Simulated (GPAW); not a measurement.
# Mg2Si (Fm-3m): G0W0 with GPAW, start to end, part 2 of 2

Wanted: ground state, empty states, screening and self-energy for Mg2Si (Fm-3m).

GPAW 26.7.0; PBE and many-body steps on it, plane waves. Known limits of the many-body steps: not at the basis limit; coarse k mesh.

So far. Step 3 (Bands along the symmetry lines): The gap is 0.204 eV, as in the run before at this level. Step 4 (Empty states on the mesh, 4×4×4 mesh, 765 bands): On this mesh the gap is 0.204 eV.

**5. Screening and self-energy, 4×4×4 mesh, 351 bands, screening to 180 eV**

Now the one-shot GW correction: screening in the RPA, then the self-energy of the levels asked for.

This step: G0W0 on PBE, plane waves, PAW.

Contents of run.py:

```python
import json
import numpy as np
from gpaw.mpi import world
from gpaw.response.g0w0 import G0W0

gw = G0W0('full.gpw',
    filename='gw',
    kpts=[0, 5],
    bands=(10, 14),
    ecut=180,
    nbands=351,
    integrate_gamma='WS',
    ppa=True)
gw.calculate()
res = {mode: {k: v for k, v in r.items() if k != 'sigma_eskwn'}
       for mode, r in gw.all_results.items()}

if world.rank == 0:
    with open('result.json', 'w') as f:
        json.dump(res, f, default=lambda x: x.tolist())
```

Run with:

```sh
mpirun -n 8 gpaw python run.py
```

Numbers of over 12 decimals in the logs are rounded to 6 here.

What it wrote:

```text
Using integrator: PointIntegrator
FrequencyGridDescriptor(from 0.000+0.000j to 0.000+27.211j eV, 2 points)
Nonperiodic BCs:  [False False False]
Using integrator: PointIntegrator
FrequencyGridDescriptor(from 0.000+0.000j to 0.000+27.211j eV, 2 points)
Nonperiodic BCs:  [False False False]
  ___  _ _ _
 |   || | | |
 | | || | | |
 |__ ||_____|
 |___|

BZ k-points: Symmetries present (total): 48

  [... matrices ...]
64 k-points: 4 x 4 x 4 Monkhorst-Pack grid + [1/8,1/8,1/8]
8 k-points in the irreducible part of the Brillouin zone
       k-points in crystal coordinates                weights
   0:     0.00000000    0.00000000    0.00000000          1/64
   1:     0.25000000    0.25000000    0.00000000          6/64
   2:     0.25000000    0.25000000    0.25000000          8/64
   3:     0.50000000    0.25000000   -0.25000000          6/64
   4:     0.50000000    0.25000000    0.25000000         12/64
   5:     0.50000000    0.50000000    0.00000000          3/64
   6:     0.50000000    0.50000000    0.25000000         24/64
   7:     0.50000000    0.50000000    0.50000000          4/64

Distributing spins, k-points and bands (1 x 2 x 4) over 8 processes
Number of blocks: 1

Quasi particle states:
k-points (IBZ indices): [0, 5]
Band range: (10, 14)
  [... matrices ...]
Computational parameters:
Plane wave cut-off: 180 eV
Number of bands: 351
Coulomb cutoff: None
Broadening: 0.1 eV

fxc modes: GW
Kernel: RPA
Using Godby-Needs plasmon-pole approximation:
  Fitting energy: i*E0, E0 = 1.000 Hartree
Summing all q:

Calculating screened Coulomb potential
No Coulomb truncation
FrequencyGridDescriptor(from 0.000+0.000j to 0.000+27.211j eV, 2 points)
Removing empty qpoint cache files...

Calculating chi0 body with:
    Ground state adapter containing:
    Number of spins: 1
    Number of kpoints: 64
    Number of irreducible kpoints: 8
    Number of completely occupied states: 12
    Number of partially occupied states: 12
    Occupied states memory: 2.53125 M / cpu

    Linear response parametrization:
    q_c: [0.0, 0.0, 0.0]
    Number of frequency points: 2
    Planewave cutoff: 180.0
    Number of bands: 351
    Number of planewaves: 339
    Broadening (eta): 1e-06
    comm.size: 8
    kncomm.size: 8
    blockcomm.size: 1

    Memory estimate of potentially large arrays:
        chi0_wGG: 3.507111 M / cpu
Integrating chi0 body.

Symmetries of q_c:
    Direct symmetries (Uq -> q): 48
    Indirect symmetries (TUq -> q): 0
In total 48 allowed symmetries.

  [... matrices ...]
8 groups of equivalent kpoints. 87.5% reduction.

Integral kind: response function
Integrating chi0 head and wings.

Symmetries of q_c:
    Direct symmetries (Uq -> q): 48
    Indirect symmetries (TUq -> q): 0
In total 48 allowed symmetries.

  [... matrices ...]
8 groups of equivalent kpoints. 87.5% reduction.

Integral kind: response function wings

Calculating chi0 body with:
    Ground state adapter containing:
    Number of spins: 1
    Number of kpoints: 64
    Number of irreducible kpoints: 8
    Number of completely occupied states: 12
    Number of partially occupied states: 12
    Occupied states memory: 2.53125 M / cpu

    Linear response parametrization:
[... the further q-points ...]

Results:
f:      Occupation numbers
eps:     KS-eigenvalues [eV]
vxc:     KS vxc [eV]
exx:     Exact exchange [eV]
sigma:   Self-energies [eV]
dsigma:  Self-energy derivatives
Z:       Renormalization factors
qp:      QP-energies [eV]

k-point 0 (0): (0.000, 0.000, 0.000)                GW
band       f     eps     vxc     exx   sigma  dsigma       Z      qp
                                                                   GW
  10   1.000   4.109 -11.334 -12.532   0.415  -0.322   0.757   3.516
  11   1.000   4.109 -11.334 -12.532   0.415  -0.322   0.757   3.516
  12   0.000   5.991 -11.117  -7.024  -4.176  -0.304   0.767   5.928
  13   0.000   6.677  -9.855  -5.880  -3.992  -0.301   0.769   6.664

k-point 1 (5): (0.500, 0.500, 0.000)                GW
band       f     eps     vxc     exx   sigma  dsigma       Z      qp
                                                                   GW
  10   1.000   2.166 -10.687 -12.832   1.282  -0.344   0.744   1.524
  11   1.000   2.166 -10.687 -12.832   1.282  -0.344   0.744   1.524
  12   0.000   4.313  -8.128  -4.841  -3.521  -0.284   0.779   4.131
  13   0.000   4.524  -9.799  -6.324  -3.517  -0.295   0.772   4.491
```

Run time: 3.3 min. Hardware: 8 MPI ranks of Intel Xeon Platinum 8259CL at 2.50GHz (Skylake/Cascade Lake), shared host; peak memory 3.2 GiB.

This step gave:

| Item | Value |
| --- | --- |
| G0W0 gap on the points computed | 0.6145 eV |
| least direct G0W0 gap on the computed points | 2.412 eV |
| Z at the valence top | 0.7566 |
| Z at the conduction bottom | 0.7789 |
| starting gap on the mesh | 0.2040 eV |
| k of the valence top | 0, 0, 0 |
| k of the conduction bottom | 0.5, 0.5, 0 |

The gap on the mesh goes from 0.20 eV to 0.61 eV, a correction of +0.41 eV.

Limits: finite bands, cutoff and mesh; coarse k mesh. v1 is the top filled band, c1 the lowest empty one. The levels before and after the correction (eV, zero at the valence-band top of each column):

|  | conduction bottom | valence top |
| --- | --- | --- |
| Kohn-Sham | 0.20 | 0.00 |
| G0W0 | 0.61 | 0.00 |

|  | level | energy (eV) |
| --- | --- | --- |
| Kohn-Sham | Γ v2-v1 | 0.000 |
| Kohn-Sham | Γ c1 | 1.883 |
| Kohn-Sham | Γ c2 | 2.568 |
| Kohn-Sham | (0.5 0.5 0) v2-v1 | -1.943 |
| Kohn-Sham | (0.5 0.5 0) c1 | 0.204 |
| Kohn-Sham | (0.5 0.5 0) c2 | 0.415 |
| G0W0 | Γ v2-v1 | 0.000 |
| G0W0 | Γ c1 | 2.412 |
| G0W0 | Γ c2 | 3.148 |
| G0W0 | (0.5 0.5 0) v2-v1 | -1.992 |
| G0W0 | (0.5 0.5 0) c1 | 0.615 |
| G0W0 | (0.5 0.5 0) c2 | 0.975 |

**6. Where the time went**

Times are wall times on 8 MPI ranks of Intel Xeon Platinum 8259CL at 2.50GHz (Skylake/Cascade Lake), shared host, good to a factor of about two.

| step | time | share | memory (GiB) |
| --- | --- | --- | --- |
| ground state | 7 s | 3 % | 1.3 |
| bands along the symmetry lines | 8.8 s | 4 % | 1.4 |
| empty states on the mesh | 9.2 s | 4 % | 2.4 |
| screening and self-energy | 3.3 min | 89 % | 3.2 |

**7. Results**

- PBE gap: 0.20 eV, indirect
- G0W0 gap on the mesh: 0.61 eV
- GW settings: 4×4×4 mesh, 351 bands, screening to 180 eV, Godby-Needs plasmon pole
- known limits: not at the basis limit; coarse k mesh

In words: G0W0 moves the gap on the mesh from 0.20 eV to 0.61 eV (+0.41 eV), with Z of 0.76 and 0.78 at the edges. Only 2 of the mesh's irreducible points were corrected, so a valley elsewhere could overtake. The dearest step here is «screening and self-energy». Bands and cutoff are finite, so the gap is not at the basis limit. The miss can reach some tenths of an eV and take either sign; the mesh is an error of its own. These stock PAW sets were not made for GW. In the G0W0 run levels were corrected at 2 k points alone, so a gap called «on the mesh» is the least over those, and an edge elsewhere would be missed. The 4×4×4 mesh is coarse for this cell, which bears on the long-range parts of exchange and screening.

[Paths, hosts, dates, memory and timing lines, banners, echoed tables and standing remarks are left out of the program output.]

[Logs are printed without paths, hosts, clocks, repeated set-up lines and the standing remarks that a program may print on its own settings, such as how far it seeks lower states.]

[Runs of the session that timed out or met a known fault of the program may be left out.]

[Hosts, paths, dates, database ids (printed as entryN), source tags and the programs' standing remarks are cut or masked in the printed files.]
